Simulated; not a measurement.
# GaCuSe2: what the settings do to the optical spectrum

Aim: to see which settings the spectrum of GaCuSe2 depends on, and what each costs.

Calculated with an electronic-structure code; DFT, PBE, plane-wave PAW, default files, scalar-relativistic, independent-particle optical response without local fields.

## 1. The structure

The structure is tetragonal, space group I-42d (No. 122). The conventional cell has a = 5.619 Å, b = 5.619 Å, c = 11.026 Å, α = 90.00°, β = 90.00°, γ = 90.00°. Nearest to Se lie 2 Ga at 2.42 Å and 2 Cu at 2.42 Å. Ga has 4 Se at 2.42 Å nearest. Nearest to Cu lie 4 Se at 2.42 Å. Farther neighbours and most contacts between anions are not listed.

Coordinates:

```cif
data_structure
_symmetry_space_group_name_H-M 'I-42d'
_symmetry_Int_Tables_number 122
_cell_length_a 5.6191
_cell_length_b 5.6191
_cell_length_c 11.0260
_cell_angle_alpha 90.000
_cell_angle_beta 90.000
_cell_angle_gamma 90.000
_cell_volume 348.14
loop_
_atom_site_label
_atom_site_type_symbol
_atom_site_symmetry_multiplicity
_atom_site_Wyckoff_symbol
_atom_site_fract_x
_atom_site_fract_y
_atom_site_fract_z
_atom_site_occupancy
Se1 Se 8 d 0.25000 0.75062 0.37500 1
Ga1 Ga 4 b 0.50000 0.00000 0.25000 1
Cu1 Cu 4 a 0.00000 0.50000 0.25000 1
```

## 2. Spectrum

The spectrum is a sum over vertical transitions between filled and empty bands at the fixed density, so many empty bands are needed.

input.yaml

```yaml
crystal:
  lattice:
    - [-2.80955, 2.80955, 5.513]
    - [2.80955, -2.80955, 5.513]
    - [2.80955, 2.80955, -5.513]
  atoms:
    - { symbol: Se, position: [0.12562, 0.625, 0.00062] }
    - { symbol: Se, position: [0.875, 0.87438, 0.49938] }
    - { symbol: Se, position: [0.62438, 0.125, 0.99938] }
    - { symbol: Se, position: [0.375, 0.37562, 0.50062] }
    - { symbol: Ga, position: [0.25, 0.75, 0.5] }
    - { symbol: Ga, position: [0.5, 0.5, 0.0] }
    - { symbol: Cu, position: [0.75, 0.25, 0.5] }
    - { symbol: Cu, position: [0.0, 0.0, 0.0] }
kpoints:
  mp_grid: { grid: [6, 6, 6] }
scf:
  occupations: { method: gaussian, width: 0.02 }
hamiltonian:
  xc: pbe
  pseudopotentials: { kind: paw }
output:
  optics:
    e_range: [0, 14]
    de: 0.05
    sigma: 0.15
    nscf_kmesh: { grid: [6, 6, 6] }
    bands: { spectra_wanted_up_to: 14 }
```

Launch:

```bash
$ dft run input.yaml --threads 4 --pin off --max-ram 8192MiB --backend cpu --events-out ev --progress --plain --runs-dir out
```

Numbers of over 12 decimals in the logs are rounded to 6 here.

Output:

```text
[...]
Crystal: 8 atoms, lattice volume = 174.069 Å³
Basis set: ecut = 420 eV, 3451 PW (Γ)
Bands: 77, of which v1, the nominal top of the filled ones, is band 64 counted from 1 (63 counted from 0)
[...]
Space group: I-42d (ITA 122), of the structure as read, at distance tolerance 5.6e-5 Å
k-points: 30 of 216 (time reversal used)
[...]
preconditioner: auto → Resta (q_TF=auto, 2.592 Å⁻¹)  ε∞=4.8  [insulator: Δε(μ)=0.228 eV  Ē_g=12.251 eV  σ=0.020 eV  W_gap=1.00  n_scr=60 (ndim 8)  ℏωp=23.9 eV  f_vac=0.126  D(μ)=0.00/eV (n_scr^D=0)  ε∞_Penn≈4.8]
[...]
SCF 1 converged in 12 iterations: F = -42696.439234 eV  dr2 = 1.04e-12
[...]
SCF converged after 12 iterations
Free energy (F): -42696.439234 eV
[...]
Fermi energy:    8.942699 eV
[...]
(head of the table of spectra)
# eps_inf(xx yy zz) = 11.984125 11.984125 12.551161
# eps_inf_bands = all
# eps_inf_summed_bands(xx yy zz) = 11.892465 11.892465 12.459200
# eps_inf_completed(xx yy zz) = 11.984125 11.984125 12.551161
# k_sum = mesh_cells
# eps2_relative_error = 0.0006
# eps_inf_relative_error = 0.0037
# f_sum_n_eff(xx yy zz) = 39.789123 39.789123 39.752674 of n_electrons = 128.000000
# f_sum_n_eff_momentum_only(xx yy zz) = 35.454003 35.454003 35.403594
# n_bands = 122
# n_bands_set_by = photon_energy
# valid_up_to_ev = 21.350327
# evaluated_top_ev = 136.700000
# all_electron_strengths = true
# band_completion = completed
# lanczos_steps = 9
# wanted_up_to_ev = 14.000000
# change_inside_cells = 0.0002 (estimated)
```

Wall time 5.6 min (4 threads of Intel Xeon Platinum 8488C (Sapphire Rapids), shared host); peak memory 2.7 GiB.

Numbers from this step:

| Item | Value |
| --- | --- |
| electronic dielectric constant ε∞, mean over x, y and z (by symmetry where fewer were run) | 12.17 |
| absorption onset, first axis (α over 10⁴ cm⁻¹, or the direct gap if that lies higher) | 0.5002 eV |
| main peak of Im epsilon, first axis | 4.726 eV |
| photocurrent from vertical transitions in a film 500 nm thick on a perfect mirror (two passes), AM1.5G, no front reflection, all carriers collected | 64.41 mA/cm² |
| least direct gap on the mesh | 0.2346 eV |
| bands summed | 122 |
| spectra valid up to | 21.35 eV |
| program's estimate of the k-sum error in Im epsilon | 0.06 % |
| electrons in the f-sum | 39.79 |

The Im ε has structure finer than the step of the table below, so its rows give means over 0.5 eV, whole bins alone (the curve runs from 0 to 14 eV). Peaks (eV: height): E ∥ x or y 2.05: 9.98, 3.90: 9.46, 4.75: 10.3, 5.75: 10.1, 6.60: 10.1; E ∥ z 1.95: 9.03, 3.90: 9.12, 4.90: 9.23, 5.75: 12.9.

Im ε against photon energy; means over each step:

| photon energy (eV) | E ∥ x or y | E ∥ z |
| --- | --- | --- |
| 0.5 | 1.25 | 1.90 |
| 1.0 | 2.25 | 2.24 |
| 1.5 | 3.68 | 3.57 |
| 2.0 | 8.85 | 8.08 |
| 2.5 | 6.75 | 6.30 |
| 3.0 | 6.03 | 6.60 |
| 3.5 | 6.48 | 7.07 |
| 4.0 | 8.73 | 7.81 |
| 4.5 | 9.17 | 8.01 |
| 5.0 | 9.41 | 8.80 |
| 5.5 | 9.26 | 9.65 |
| 6.0 | 9.24 | 10.6 |
| 6.5 | 9.50 | 8.80 |
| 7.0 | 7.87 | 6.89 |
| 7.5 | 6.16 | 5.52 |
| 8.0 | 5.09 | 5.18 |
| 8.5 | 4.22 | 4.74 |
| 9.0 | 3.49 | 3.57 |
| 9.5 | 3.11 | 3.14 |
| 10.0 | 2.30 | 2.57 |
| 10.5 | 1.74 | 1.97 |
| 11.0 | 1.40 | 1.55 |
| 11.5 | 1.20 | 1.27 |
| 12.0 | 1.16 | 1.14 |
| 12.5 | 0.984 | 0.948 |
| 13.0 | 0.813 | 0.892 |
| 13.5 | 0.773 | 0.857 |

## 3. Functional LDA

Another local or semilocal functional on the same cell shows how much of the result is the choice of functional.

This step: DFT, LDA, plane-wave PAW, default files, scalar-relativistic, independent-particle optical response without local fields.

input.yaml: that of step 2 with these lines changed.

```diff
@@ -19,3 +19,3 @@
 hamiltonian:
-  xc: pbe
+  xc: lda
   pseudopotentials: { kind: paw }
```

Output:

```text
[...]
Crystal: 8 atoms, lattice volume = 174.069 Å³
Basis set: ecut = 420 eV, 3451 PW (Γ)
Bands: 77, of which v1, the nominal top of the filled ones, is band 64 counted from 1 (63 counted from 0)
[...]
k-points: 30 of 216 (time reversal used)
[...]
SCF 1 converged in 13 iterations: F = -42061.942870 eV  dr2 = 1.15e-12
[...]
SCF converged after 13 iterations
Free energy (F): -42061.942870 eV
[...]
Fermi energy:    8.490821 eV
[...]
(head of the table of spectra)
# eps_inf(xx yy zz) = 13.769832 13.769832 15.980878
# eps_inf_bands = all
# eps_inf_summed_bands(xx yy zz) = 13.679534 13.679534 15.890314
# eps_inf_completed(xx yy zz) = 13.769832 13.769832 15.980878
# k_sum = mesh_cells
# eps2_relative_error = 0.0004
# eps_inf_relative_error = 0.0038
# f_sum_n_eff(xx yy zz) = 39.998445 39.998445 39.965998 of n_electrons = 128.000000
# f_sum_n_eff_momentum_only(xx yy zz) = 35.667785 35.667785 35.610422
# n_bands = 124
# n_bands_set_by = photon_energy
# valid_up_to_ev = 21.711937
# evaluated_top_ev = 136.300000
# all_electron_strengths = true
# band_completion = completed
# lanczos_steps = 8
# wanted_up_to_ev = 14.000000
# change_inside_cells = 0.0002 (estimated)
```

Elapsed: 16 min, on 4 threads; peak memory 2.8 GiB; 39 min of CPU time.

Numbers from this step:

- electronic dielectric constant ε∞, mean over x, y and z (by symmetry where fewer were run): 14.51
- absorption onset, first axis (α over 10⁴ cm⁻¹, or the direct gap if that lies higher): 0.3821 eV
- main peak of Im epsilon, first axis: 1.960 eV
- photocurrent from vertical transitions in a film 500 nm thick on a perfect mirror (two passes), AM1.5G, no front reflection, all carriers collected: 66.23 mA/cm²
- least direct gap on the mesh: 0.07628 eV
- bands summed: 124
- spectra valid up to: 21.71 eV
- program's estimate of the k-sum error in Im epsilon: 0.04 %
- electrons in the f-sum: 40.00

The gap is nearly closed at this step, so fixed occupations are doubtful.

The runs together, line E ∥ x or y. The Im ε, E ∥ x or y by photon energy; read off at these points:

| photon energy (eV) | base run | functional LDA |
| --- | --- | --- |
| 0.000 | 0 | 0 |
| 0.250 | 0.171 | 1.15 |
| 0.500 | 1.40 | 2.22 |
| 0.750 | 1.99 | 2.45 |
| 1.000 | 2.24 | 2.66 |
| 1.250 | 2.57 | 3.09 |
| 1.500 | 3.34 | 4.30 |
| 1.750 | 6.15 | 8.37 |
| 1.950 | 9.57 | 10.8 |
| 2.000 | 9.93 | 10.7 |
| 2.050 | 9.98 | 10.3 |
| 2.250 | 8.12 | 8.01 |
| 2.500 | 6.58 | 6.81 |
| 2.750 | 6.22 | 6.58 |
| 3.000 | 6.38 | 6.51 |
| 3.250 | 4.97 | 5.19 |
| 3.500 | 6.20 | 7.29 |
| 3.750 | 8.96 | 9.92 |
| 3.900 | 9.46 | 9.62 |
| 4.000 | 8.99 | 9.01 |
| 4.250 | 7.69 | 8.51 |
| 4.500 | 9.32 | 10.2 |
| 4.600 | 10.1 | 10.4 |
| 4.750 | 10.3 | 10.2 |
| 5.000 | 9.45 | 9.33 |
| 5.250 | 8.41 | 8.66 |
| 5.500 | 9.32 | 9.93 |
| 5.750 | 10.1 | 10.2 |
| 6.000 | 8.98 | 9.10 |
| 6.250 | 8.81 | 9.04 |
| 6.500 | 9.73 | 10.0 |
| 6.600 | 10.1 | 9.74 |
| 6.750 | 9.44 | 8.63 |
| 7.000 | 7.72 | 7.37 |
| 7.250 | 6.81 | 6.54 |
| 7.500 | 6.11 | 5.84 |
| 7.750 | 5.67 | 5.39 |
| 8.000 | 4.98 | 4.73 |
| 8.250 | 4.72 | 4.50 |
| 8.500 | 4.18 | 4.02 |
| 8.750 | 3.79 | 3.65 |
| 9.000 | 3.44 | 3.33 |
| 9.250 | 3.34 | 3.29 |
| 9.500 | 3.15 | 2.98 |
| 9.750 | 2.69 | 2.54 |
| 10.000 | 2.26 | 2.15 |
| 10.250 | 2.00 | 1.88 |
| 10.500 | 1.71 | 1.63 |
| 10.750 | 1.57 | 1.50 |
| 11.000 | 1.39 | 1.36 |
| 11.250 | 1.25 | 1.21 |
| 11.500 | 1.17 | 1.14 |
| 11.750 | 1.24 | 1.19 |
| 12.000 | 1.16 | 1.10 |
| 12.250 | 1.06 | 1.02 |
| 12.500 | 0.990 | 0.949 |
| 12.750 | 0.890 | 0.839 |
| 13.000 | 0.797 | 0.754 |
| 13.250 | 0.788 | 0.759 |
| 13.500 | 0.785 | 0.736 |
| 13.750 | 0.716 | 0.687 |
| 14.000 | 0.654 | 0.627 |

ε∞ goes from 12.2 to 14.5, the least direct gap goes from 0.235 to 0.0763 eV, the onset goes from 0.500 to 0.382 eV and the main peak, at 4.73 eV before, now lies at 1.96 eV (another peak of like height takes the lead), at 2.8 times the base run's time.

## 4. Functional r2SCAN

r2SCAN is a meta-GGA; through the kinetic-energy density it tends to open gaps somewhat over a GGA.

This step: DFT, r2SCAN, plane-wave PAW, default files, scalar-relativistic, independent-particle optical response without local fields.

input.yaml: that of step 3 with these lines changed.

```diff
@@ -19,3 +19,3 @@
 hamiltonian:
-  xc: lda
+  xc: r2scan
   pseudopotentials: { kind: paw }
```

Output:

```text
[...]
Crystal: 8 atoms, lattice volume = 174.069 Å³
Basis set: ecut = 500 eV, 4429 PW (Γ), exchange–correlation on 200×200×200 points (64 copies of the dense FFT grid, shifted against one another)
Bands: 77, of which v1, the nominal top of the filled ones, is band 64 counted from 1 (63 counted from 0)
[...]
k-points: 30 of 216 (time reversal used)
[...]
SCF 1 converged in 14 iterations: F = -42760.106070 eV  dr2 = 3.93e-12
[...]
SCF converged after 14 iterations
Free energy (F): -42760.106070 eV
[...]
Fermi energy:    8.950367 eV
[...]
(head of the table of spectra)
# eps_inf(xx yy zz) = 9.453823 9.453823 9.418465
# eps_inf_bands = all
# eps_inf_summed_bands(xx yy zz) = 9.366261 9.366261 9.330627
# eps_inf_completed(xx yy zz) = 9.453823 9.453823 9.418465
# k_sum = mesh_cells
# eps2_relative_error = 0.0005
# eps_inf_relative_error = 0.0037
# f_sum_n_eff(xx yy zz) = 41.602612 41.602612 41.575570 of n_electrons = 128.000000
# f_sum_n_eff_momentum_only(xx yy zz) = 33.702663 33.702663 33.650641
# n_bands = 123
# n_bands_set_by = photon_energy
# valid_up_to_ev = 22.700527
# evaluated_top_ev = 141.950000
# all_electron_strengths = true
# band_completion = completed
# lanczos_steps = 9
# wanted_up_to_ev = 14.000000
# change_inside_cells = 0.0002 (estimated)
```

Elapsed: 4.3 min, on 4 threads; peak memory 3.4 GiB; 13 min of CPU time.

This step gave:

| Quantity | Value |
| --- | --- |
| electronic dielectric constant ε∞, mean over x, y and z (by symmetry where fewer were run) | 9.442 |
| absorption onset, first axis (α over 10⁴ cm⁻¹, or the direct gap if that lies higher) | 0.8565 eV |
| main peak of Im epsilon, first axis | 5.151 eV |
| photocurrent from vertical transitions in a film 500 nm thick on a perfect mirror (two passes), AM1.5G, no front reflection, all carriers collected | 53.53 mA/cm² |
| least direct gap on the mesh | 0.6340 eV |
| bands summed | 123 |
| spectra valid up to | 22.70 eV |
| program's estimate of the k-sum error in Im epsilon | 0.05 % |
| electrons in the f-sum | 41.60 |

The Im ε, E ∥ x or y has structure finer than the step of the table below, so its rows give means over 0.5 eV, whole bins alone (the curve runs from 0 to 14 eV). Peaks (eV: height): base run 2.05: 9.98, 3.90: 9.46, 4.75: 10.3, 5.75: 10.1, 6.60: 10.1; functional r2SCAN 2.30: 8.15, 4.25: 8.22, 5.15: 9.80, 6.15: 9.47, 7.10: 9.70.

The runs together, line E ∥ x or y. Table of Im ε, E ∥ x or y by photon energy; means over each step:

| photon energy (eV) | base run | functional r2SCAN |
| --- | --- | --- |
| 0.5 | 1.25 | 0.0533 |
| 1.0 | 2.25 | 1.08 |
| 1.5 | 3.68 | 1.86 |
| 2.0 | 8.85 | 4.60 |
| 2.5 | 6.75 | 7.02 |
| 3.0 | 6.03 | 5.56 |
| 3.5 | 6.48 | 4.93 |
| 4.0 | 8.73 | 6.83 |
| 4.5 | 9.17 | 7.04 |
| 5.0 | 9.41 | 8.78 |
| 5.5 | 9.26 | 8.50 |
| 6.0 | 9.24 | 9.00 |
| 6.5 | 9.50 | 8.20 |
| 7.0 | 7.87 | 8.98 |
| 7.5 | 6.16 | 7.37 |
| 8.0 | 5.09 | 6.01 |
| 8.5 | 4.22 | 5.05 |
| 9.0 | 3.49 | 4.22 |
| 9.5 | 3.11 | 3.48 |
| 10.0 | 2.30 | 3.07 |
| 10.5 | 1.74 | 2.31 |
| 11.0 | 1.40 | 1.78 |
| 11.5 | 1.20 | 1.42 |
| 12.0 | 1.16 | 1.21 |
| 12.5 | 0.984 | 1.20 |
| 13.0 | 0.813 | 1.02 |
| 13.5 | 0.773 | 0.863 |

ε∞ goes from 12.2 to 9.44, the least direct gap goes from 0.235 to 0.634 eV, the onset goes from 0.500 to 0.856 eV and the main peak goes from 4.73 to 5.15 eV, in 77 % of the base run's time.

## 5. Runs side by side

Times are for 4 threads of Intel Xeon Platinum 8488C (Sapphire Rapids), shared host. Results by setting:

| no. | run | least direct gap on the mesh (eV) | electronic dielectric constant ε∞, mean over x, y and z (by symmetry where fewer were run) | absorption onset, first axis (α over 10⁴ cm⁻¹, or the direct gap if that lies higher) (eV) | main peak of Im epsilon, first axis (eV) | time | memory (GiB) |
| --- | --- | --- | --- | --- | --- | --- | --- |
| 1 | spectrum | 0.2346 | 12.17 | 0.5002 | 4.726 | 5.6 min | 2.7 |
| 2 | functional LDA | 0.07628 | 14.51 | 0.3821 | 1.960 | 16 min | 2.8 |
| 3 | functional r2SCAN | 0.6340 | 9.442 | 0.8565 | 5.151 | 4.3 min | 3.4 |

## 6. Results

```yaml
electronic_dielectric_constant_eps_infinity_mean_over_x_y_and_z_by_symmetry_where_fewer_were_run_independent_particles: 12.2
absorption_onset_first_axis_alpha_over_1e4_cm_minus1_or_the_direct_gap_if_that_lies_higher: 0.500 eV
main_peak_of_im_epsilon_first_axis: 4.73 eV
photocurrent_from_vertical_transitions_in_a_film_500_nm_thick_on_a_perfect_mirror_two_passes_am1p5g_no_front_reflection_all_carriers_collected: 64.4 mA/cm²
```

What this shows: ε∞ moves most in “functional r2SCAN” (-22 %) and “functional LDA” (+19 %). The absorption coefficient passes 10⁴ cm⁻¹ at 0.50 eV, in the infrared, so it absorbs across the visible. Across the runs of step 5 the least direct gap on the mesh runs from 0.0763 eV (functional LDA) to 0.634 eV (functional r2SCAN), while the wall time spans a factor of 3.6. Excitons and phonon-assisted transitions are missing, and so are local fields; PBE gaps are as a rule too small, which pulls the onset down and ε∞ up. In the base run ε includes the program's bounded estimate of what the bands above those summed add.

[Logs are printed without paths, hosts, clocks, repeated set-up lines and the standing remarks that a program may print on its own settings, such as how far it seeks lower states.]

[Hosts, paths, dates, database ids (printed as entryN), source tags and the programs' standing remarks are cut or masked in the printed files.]
